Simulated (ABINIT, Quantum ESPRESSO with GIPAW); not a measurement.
# What the valence ZORA terms do to the shieldings of CsH in space group Pm-3m, part 2 of 3

Wanted: shieldings of CsH in space group Pm-3m from two unrelated programs, to see how far they agree and what the ZORA terms of the valence add.

ABINIT 10.8.3 and Quantum ESPRESSO with GIPAW.

So far: The structure; GIPAW: ground state; GIPAW: response.

**4. Converse method: dipole on Cs1; PBE, zora 0, 32 Ha, 4×4×4 (shifted)**

Level of this step: DFT, PBE, plane-wave PAW (JTH 2.0), scalar-relativistic datasets, non-relativistic dipole terms (zora 0), shielding from the orbital moment that a nuclear dipole induces (ABINIT).

A nuclear dipole of one atomic unit is put on one atom. The ground state with the dipole is followed by the k-derivatives of the wave functions, and the induced orbital moment, with its sign turned, is the shielding tensor applied to the dipole's direction; the site's symmetry gives the rest. The dipole breaks time reversal, so the whole zone is sampled. JTH 2.0 datasets hold the cores' Lamb term.

Input file run.abi:

```
ndtset 2
acell 3*1.0 Angstrom
rprim
  3.81840854 0.00000000 0.00000000
  0.00000000 3.81840854 0.00000000
  0.00000000 0.00000000 3.81840854
natom 2
ntypat 2
znucl 55 1
typat 1 2
xred
  0.00000000 0.00000000 0.00000000
  0.50000000 0.50000000 0.50000000
pseudos "Cs_PBE_JTH.xml, H_PBE_JTH.xml"
ecut 32
pawecutdg 64
pawovlp -1
kptopt 3
ngkpt 4 4 4
nshiftk 1
shiftk 0.5 0.5 0.5
nband 5
occopt 1
nsym 1
symmorphi 0
istwfk *1
chkprim 0
chksymbreak 0
chksymtnons 0
optforces 0
optstress 0
pawcpxocc 2
usexcnhat 0
paral_atom 0
paral_kgb 0
prtden 0
prteig 0
prtebands 0
prtgsr 0
natnd 1
iatnd 1
atndlist 1 0 0
tolvrs1 1d-14
nstep1 50
rfddk2 1
rfdir2 1 1 1
iscf2 -3
getwfk2 -1
orbmag2 2
tolwfr2 1d-18
nstep2 30
prtwf2 0
```

On the command line:

```sh
> abinit run.abi > log
```

Numbers of over 12 decimals in the logs are rounded to 6 here.

Output:

```text
DATASET    1 : space group P1 (#  1); Bravais aP (primitive triclinic)
[...]
Values of the parameters that define the memory need for DATASET  1.
     intxc =       0    ionmov =       0      iscf =      17    lmnmax =      18
     lnmax =       6     mgfft =      40  mpssoang =       3    mqgrid =    3001
     natom =       2  nloc_mem =       2    nspden =       1   nspinor =       1
    nsppol =       1      nsym =       1    n1xccc =       1    ntypat =       2
    occopt =       1   xclevel =       2
       mpw =        3253          nfft =       64000          nkpt =          64
 PAW method is used; the additional fine FFT grid is defined by:
   mgfftf=        54    nfftf =    157464
[...]
DATASET    2 : space group P1 (#  1); Bravais aP (primitive triclinic)
[...]
Values of the parameters that define the memory need for DATASET  2 (RF).
     intxc =       0      iscf =      -3    lmnmax =      18     lnmax =       6
     mgfft =      40  mpssoang =       3    mqgrid =    3001     natom =       2
  nloc_mem =       2    nspden =       1   nspinor =       1    nsppol =       1
      nsym =       1    n1xccc =       1    ntypat =       2    occopt =       1
   xclevel =       2
      nfft =       64000          nkpt =          64
[...]
acell      1.8897261259E+00  1.8897261259E+00  1.8897261259E+00 Bohr
              amu      1.32905430E+02  1.00794000E+00
         atndlist      1.0000000000E+00  0.0000000000E+00  0.0000000000E+00
[...]
ecut      3.20000000E+01 Hartree
           getwfk1          0
           getwfk2         -1
            iatnd        1    0
             iscf1         17
             iscf2         -3
              ixc     -101130
           jdtset        1    2
     [kpt list left out]
           kptopt           3
         kptrlatt        4    0    0      0    4    0      0    0    4
[...]
natnd           1
            natom           2
            nband           5
           ndtset           2
            ngfft          40      40      40
          ngfftdg          54      54      54
             nkpt          64
            nstep1         50
            nstep2         30
             nsym           1
           ntypat           2
        nucdipmom      1.0000000000E+00  0.0000000000E+00  0.0000000000E+00
[...]
occ      2.000000  2.000000  2.000000  2.000000  2.000000
[...]
optforces           0
        optstress           0
           orbmag1          0
           orbmag2          2
        pawcpxocc           2
        pawecutdg      6.40000000E+01 Hartree
          pawovlp     -1.0000000000E+00
[...]
rfddk1          0
            rfddk2          1
            rprim      3.8184085400E+00  0.0000000000E+00  0.0000000000E+00
[...]
shiftk      5.00000000E-01  5.00000000E-01  5.00000000E-01
          spgroup           1
        symmorphi           0
           tolvrs1     1.00000000E-14
           tolvrs2     0.00000000E+00
           tolwfr1     0.00000000E+00
           tolwfr2     1.00000000E-18
            typat      1  2
        usexcnhat           0
           useylm           1
     [wtk list left out]
[...]
xred      0.0000000000E+00  0.0000000000E+00  0.0000000000E+00
[...]
znucl       55.00000    1.00000
[...]
dimensions: {natom: 2, nkpt: 64, mband: 5, nsppol: 1, nspinor: 1, nspden: 1, mpw: 3253, }
cutoff_energies: {ecut:  32.0, pawecutdg:  64.0, }
electrons: {nelect:   1.00000000E+01, charge:   0.00000000E+00, occopt:   1.00000000E+00, tsmear:   1.00000000E-02, }
[...]
Unit cell volume ucvol=  3.7570224E+02 bohr^3
[...]
Coarse grid specifications (used for wave-functions):
[...]
Fine grid specifications (used for densities):
[...]
5.30459700E+02                                ecore*ucvol(ha*bohr**3)
[...]
solver: {iscf: 17, nstep: 50, nline: 4, wfoptalg: 10, }
tolerances: {tolvrs: 1.00E-14, }
[...]
ETOT  1  -21.037860600780    -2.104E+01 8.919E-02 7.566E+00
 ETOT  2  -21.047033529732    -9.173E-03 2.101E-06 6.159E-01
 ETOT  3  -21.045143796809     1.890E-03 3.524E-05 1.887E-01
 ETOT  4  -21.045265955383    -1.222E-04 7.080E-06 1.382E-02
 ETOT  5  -21.045306683353    -4.073E-05 4.797E-07 7.506E-04
 ETOT  6  -21.045314093691    -7.410E-06 1.278E-08 1.673E-05
 ETOT  7  -21.045314250800    -1.571E-07 8.013E-10 1.596E-06
 ETOT  8  -21.045314263346    -1.255E-08 1.485E-11 1.062E-07
 ETOT  9  -21.045314263646    -3.004E-10 3.445E-12 1.183E-08
 ETOT 10  -21.045314263664    -1.735E-11 8.050E-13 3.564E-10
 ETOT 11  -21.045314263666    -2.373E-12 4.416E-14 5.434E-11
 ETOT 12  -21.045314263666    -7.816E-14 1.572E-15 1.136E-11
 ETOT 13  -21.045314263666     1.066E-13 7.440E-16 1.210E-12
 ETOT 14  -21.045314263666    -1.599E-13 8.008E-17 1.091E-13
 ETOT 15  -21.045314263666    -3.837E-13 2.802E-18 1.492E-14
 ETOT 16  -21.045314263666     3.944E-13 8.522E-19 1.865E-15

[...]
----iterations are completed or convergence reached----
[...]
f-sum rule ratio=    1.0303074696E+00
 Expectation of eigenvalue derivatives (hartree) for nkpt=  64  k points:
  (in case of degenerate eigenvalues, averaged derivative)
 [levels by k-point left out]

 Nine components of 2nd-order total energy (hartree) are
 1,2,3: 0th-order hamiltonian combined with 1st-order wavefunctions
     kin0=   1.49572799E+01 eigvalue=   3.24860016E+00  local=  -1.10254228E+01  nclr dpl0=  -6.11679021E-08
 4,5,6: 1st-order hamiltonian combined with 1st and 0th-order wfs
     kin1=  -1.56240659E+01  Hartree=   0.00000000E+00     xc=   0.00000000E+00  nclr dpl1=   0.00000000E+00
 7,8,9: eventually, occupation + non-local contributions
    edocc=   0.00000000E+00     enl0=   1.59666207E+00   enl1=  -2.11843094E+00
 10: eventually, PAW "on-site" Hxc contribution: epaw1=   0.00000000E+00
 1-10 gives the relaxation energy (to be shifted if some occ is /=2.0)
   erelax=  -8.96537753E+00
 11 Contribution from 1st-order change of wavefunctions overlap
 eovl1 =  -9.41291379E-02
  No Ewald or frozen-wf contrib.: the relaxation energy is the total one
 2DEtotal=   -0.8965377534E+01 Ha. Also 2DEtotal=   -0.243960350926E+03 eV
    (  non-var. 2DEtotal :   -8.9653775337E+00 Ha)
[...]
symkpt : not enough symmetry to change the number of k points.

 Initialisation of the first-order wave-functions :
  ireadwf=   0
[...]
solver: {iscf: -3, nstep: 30, nline: 4, wfoptalg: 10, }
tolerances: {tolwfr: 1.00E-18, }
[...]
ETOT  4  -8.965391     -6.067E-10 2.173E-12 0.000E+00
 ETOT  5  -8.965391     -7.283E-13 1.682E-14 0.000E+00
 ETOT  6  -8.965391      7.105E-15 8.770E-17 0.000E+00
 ETOT  7  -8.965391     -8.882E-15 9.717E-19 0.000E+00

 At SCF step    7   max residual=  9.72E-19 < tolwfr=  1.00E-18 =>converged.
[...]
----iterations are completed or convergence reached----
[...]
f-sum rule ratio=    1.0303073296E+00
 Expectation of eigenvalue derivatives (hartree) for nkpt=  64  k points:
  (in case of degenerate eigenvalues, averaged derivative)
 [levels by k-point left out]

 Nine components of 2nd-order total energy (hartree) are
 1,2,3: 0th-order hamiltonian combined with 1st-order wavefunctions
     kin0=   1.49572820E+01 eigvalue=   3.24860227E+00  local=  -1.10254152E+01  nclr dpl0=   7.43480138E-08
 4,5,6: 1st-order hamiltonian combined with 1st and 0th-order wfs
     kin1=  -1.56240637E+01  Hartree=   0.00000000E+00     xc=   0.00000000E+00  nclr dpl1=   5.85993277E-10
 7,8,9: eventually, occupation + non-local contributions
    edocc=   0.00000000E+00     enl0=   1.59666760E+00   enl1=  -2.11846429E+00
 10: eventually, PAW "on-site" Hxc contribution: epaw1=   0.00000000E+00
 1-10 gives the relaxation energy (to be shifted if some occ is /=2.0)
   erelax=  -8.96539132E+00
 11 Contribution from 1st-order change of wavefunctions overlap
 eovl1 =  -9.41273121E-02
  No Ewald or frozen-wf contrib.: the relaxation energy is the total one
 2DEtotal=   -0.8965391321E+01 Ha. Also 2DEtotal=   -0.243960726092E+03 eV
    (  non-var. 2DEtotal :   -8.9653913208E+00 Ha)
[...]
symkpt : not enough symmetry to change the number of k points.

 Initialisation of the first-order wave-functions :
  ireadwf=   0
[...]
solver: {iscf: -3, nstep: 30, nline: 4, wfoptalg: 10, }
tolerances: {tolwfr: 1.00E-18, }
[...]
ETOT  2  -8.965390     -5.654E-03 4.117E-06 0.000E+00
 ETOT  3  -8.965391     -1.017E-06 3.466E-09 0.000E+00
 ETOT  4  -8.965391     -6.067E-10 2.173E-12 0.000E+00
 ETOT  5  -8.965391     -7.425E-13 1.682E-14 0.000E+00
 ETOT  6  -8.965391     -2.842E-14 8.770E-17 0.000E+00
 ETOT  7  -8.965391     -3.553E-15 9.717E-19 0.000E+00

 At SCF step    7   max residual=  9.72E-19 < tolwfr=  1.00E-18 =>converged.
[...]
----iterations are completed or convergence reached----
[...]
f-sum rule ratio=    1.0303073296E+00
 Expectation of eigenvalue derivatives (hartree) for nkpt=  64  k points:
  (in case of degenerate eigenvalues, averaged derivative)
 [levels by k-point left out]

 Nine components of 2nd-order total energy (hartree) are
 1,2,3: 0th-order hamiltonian combined with 1st-order wavefunctions
     kin0=   1.49572820E+01 eigvalue=   3.24860227E+00  local=  -1.10254152E+01  nclr dpl0=   7.43480138E-08
 4,5,6: 1st-order hamiltonian combined with 1st and 0th-order wfs
     kin1=  -1.56240637E+01  Hartree=   0.00000000E+00     xc=   0.00000000E+00  nclr dpl1=   5.85993281E-10
 7,8,9: eventually, occupation + non-local contributions
    edocc=   0.00000000E+00     enl0=   1.59666760E+00   enl1=  -2.11846429E+00
 10: eventually, PAW "on-site" Hxc contribution: epaw1=   0.00000000E+00
 1-10 gives the relaxation energy (to be shifted if some occ is /=2.0)
   erelax=  -8.96539132E+00
 11 Contribution from 1st-order change of wavefunctions overlap
 eovl1 =  -9.41273121E-02
  No Ewald or frozen-wf contrib.: the relaxation energy is the total one
 2DEtotal=   -0.8965391321E+01 Ha. Also 2DEtotal=   -0.243960726082E+03 eV
    (  non-var. 2DEtotal :   -8.9653913204E+00 Ha)
[...]
Orbital magnetic moment computed with DFPT derivative wavefunctions

 Orbital magnetic moment, Cartesian directions :
 -5.50360869E-03  6.00698406E-11  6.51516095E-11

 Chern vector, Cartesian directions :
 -2.38301332E-06 -5.37822563E-13  7.77913076E-13

 Orbital magnetic moment, term-by-term breakdown :
     rho(1) CC :  -5.06564484E-03  2.14208330E-11  1.65416074E-11
    rho(1) VV1 :  -1.18019274E-03  2.29774762E-12 -1.40244082E-12
    rho(1) VV2 :   1.55615832E-05 -3.99337404E-13  3.77919847E-13
     rho(0) NL :   6.60877244E-03  4.26190398E-11  4.46065711E-11
   <L_R> terms :   1.07836477E-04 -5.86803746E-12  5.02648713E-12
 <A0.An> terms :  -5.18756618E-06 -4.04946352E-16  1.46485350E-15
    Lamb terms :  -5.98475404E-03  0.00000000E+00  0.00000000E+00
 Chern vector, term-by-term breakdown :
  Ch CC :  -7.60537506E-06 -5.17218646E-13  7.66249871E-13
 Ch vv1 :   5.22236173E-06 -2.06039170E-14  1.16632048E-14
 Ch vv2 :  -5.70341032E-22  3.44239785E-22  6.21428489E-23
[...]
---- first-order wavefunction calculations are completed ----

 respfn : d/dk was computed, but no 2DTE, so no DDB output.

== END DATASET(S) ==

[key lines of the parts left out:]
Total energy DC (eV): -2.11910085335675E+05
```

Along the dipole the shielding is 5503.6 ppm. The Chern vector, which should vanish, has length 2.4e-06. In mesh series on salts like this, lengths over 2.5e-7 went with errors from several ppm on light ions to many hundreds on heavy ones, so the run counts as not converged.

**5. Converse method: dipole on Cs1; PBE, zora 3, 32 Ha, 4×4×4 (shifted)**

Against a zora 0 run on the same mesh, two-component wave functions with spin-orbit coupling and the ZORA dipole terms are switched on, to see what they add.

run.abi, as its differences from that of step 4:

```diff
@@ -21,4 +21,6 @@
 shiftk 0.5 0.5 0.5
-nband 5
+nband 10
 occopt 1
+zora 3
+nspinor 2
 nsym 1
```

On the command line:

```sh
> abinit run.abi > log
```

Output:

```text
[... set-up and SCF cycles left out ...]

 Orbital magnetic moment computed with DFPT derivative wavefunctions

 Orbital magnetic moment, Cartesian directions :
 -5.50860678E-03  2.18424050E-10  1.84642464E-11

 Chern vector, Cartesian directions :
 -3.48205165E-07 -2.60397749E-12 -1.41498680E-13

 Orbital magnetic moment, term-by-term breakdown :
     rho(1) CC :  -3.82651541E-03  1.90232320E-10  2.83587534E-11
    rho(1) VV1 :  -7.68281671E-04  2.61879470E-12  2.22664532E-12
    rho(1) VV2 :   8.28980460E-07 -7.79227073E-13  1.52984833E-13
     rho(0) NL :   5.00202134E-03  4.23144586E-11 -5.04406908E-12
   <L_R> terms :   7.33388241E-05 -1.59625800E-11 -7.23023278E-12
 <A0.An> terms :  -5.24479446E-06  2.84056281E-16  1.64731664E-16
    Lamb terms :  -5.98475404E-03  0.00000000E+00  0.00000000E+00
 Chern vector, term-by-term breakdown :
  Ch CC :  -4.38017275E-06 -2.57970792E-12 -1.20125621E-13
 Ch vv1 :   4.03196758E-06 -2.42695682E-14 -2.13730586E-14
 Ch vv2 :  -3.20946078E-22  2.14769808E-23  6.04621954E-23
[...]
---- first-order wavefunction calculations are completed ----

 respfn : d/dk was computed, but no 2DTE, so no DDB output.

== END DATASET(S) ==
```

Along the dipole the shielding is 5508.6 ppm. The Chern vector, which should vanish, has length 3.5e-07. In mesh series on salts like this, lengths over 2.5e-7 went with errors from several ppm on light ions to many hundreds on heavy ones, so the run counts as not converged.

**6. Converse method: dipole on Cs1; r2SCAN, zora 0, 36 Ha, 4×4×4 (shifted)**

Against the PBE run at zora 0 on the same mesh, the functional is changed and the cutoff raised.

run.abi, as its differences from that of step 5:

```diff
@@ -14,4 +14,6 @@
 pseudos "Cs_PBE_JTH.xml, H_PBE_JTH.xml"
-ecut 32
-pawecutdg 64
+ixc -497498
+usekden 1
+ecut 36
+pawecutdg 72
 pawovlp -1
@@ -21,6 +23,4 @@
 shiftk 0.5 0.5 0.5
-nband 10
+nband 5
 occopt 1
-zora 3
-nspinor 2
 nsym 1
```

On the command line:

```sh
> abinit run.abi > log
```

Output:

```text
[... set-up and SCF cycles left out ...]

 Orbital magnetic moment computed with DFPT derivative wavefunctions

 Orbital magnetic moment, Cartesian directions :
 -5.65438509E-03  1.84935447E-10  7.42656358E-10

 Chern vector, Cartesian directions :
 -2.32024241E-06 -1.73213971E-12  3.59856326E-12

 Orbital magnetic moment, term-by-term breakdown :
     rho(1) CC :  -5.18019251E-03  7.93894799E-12  5.62198897E-10
    rho(1) VV1 :  -1.14268569E-03 -8.75373262E-12 -4.67129235E-12
    rho(1) VV2 :   1.46456692E-05  9.65524733E-13  1.77554916E-12
     rho(0) NL :   6.53803045E-03  2.21193667E-10  1.34893608E-10
   <L_R> terms :   1.05885295E-04 -3.64088720E-11  4.84632701E-11
 <A0.An> terms :  -5.31424819E-06 -8.77393860E-17 -3.67370276E-15
    Lamb terms :  -5.98475404E-03  0.00000000E+00  0.00000000E+00
 Chern vector, term-by-term breakdown :
  Ch CC :  -7.22282859E-06 -1.81026538E-12  3.56232611E-12
 Ch vv1 :   4.90258618E-06  7.81256615E-14  3.62371562E-14
 Ch vv2 :  -8.42069864E-22  1.47028634E-23  2.04968416E-22
[...]
---- first-order wavefunction calculations are completed ----

 respfn : d/dk was computed, but no 2DTE, so no DDB output.

== END DATASET(S) ==
```

Along the dipole the shielding is 5654.4 ppm. The Chern vector, which should vanish, has length 2.3e-06. In mesh series on salts like this, lengths over 2.5e-7 went with errors from several ppm on light ions to many hundreds on heavy ones, so the run counts as not converged.

(Continued in part 3 of 3.)

[Banner, clock, file and dataset-listing lines were taken out of the logs.]

[Logs are printed without paths, hosts, clocks, repeated set-up lines and the standing remarks that a program may print on its own settings, such as how far it seeks lower states.]

[Hosts, paths, dates, database ids (printed as entryN), source tags and the programs' standing remarks are cut or masked in the printed files.]

[This study's Quantum ESPRESSO runs used a patched development version (8.0dev).]
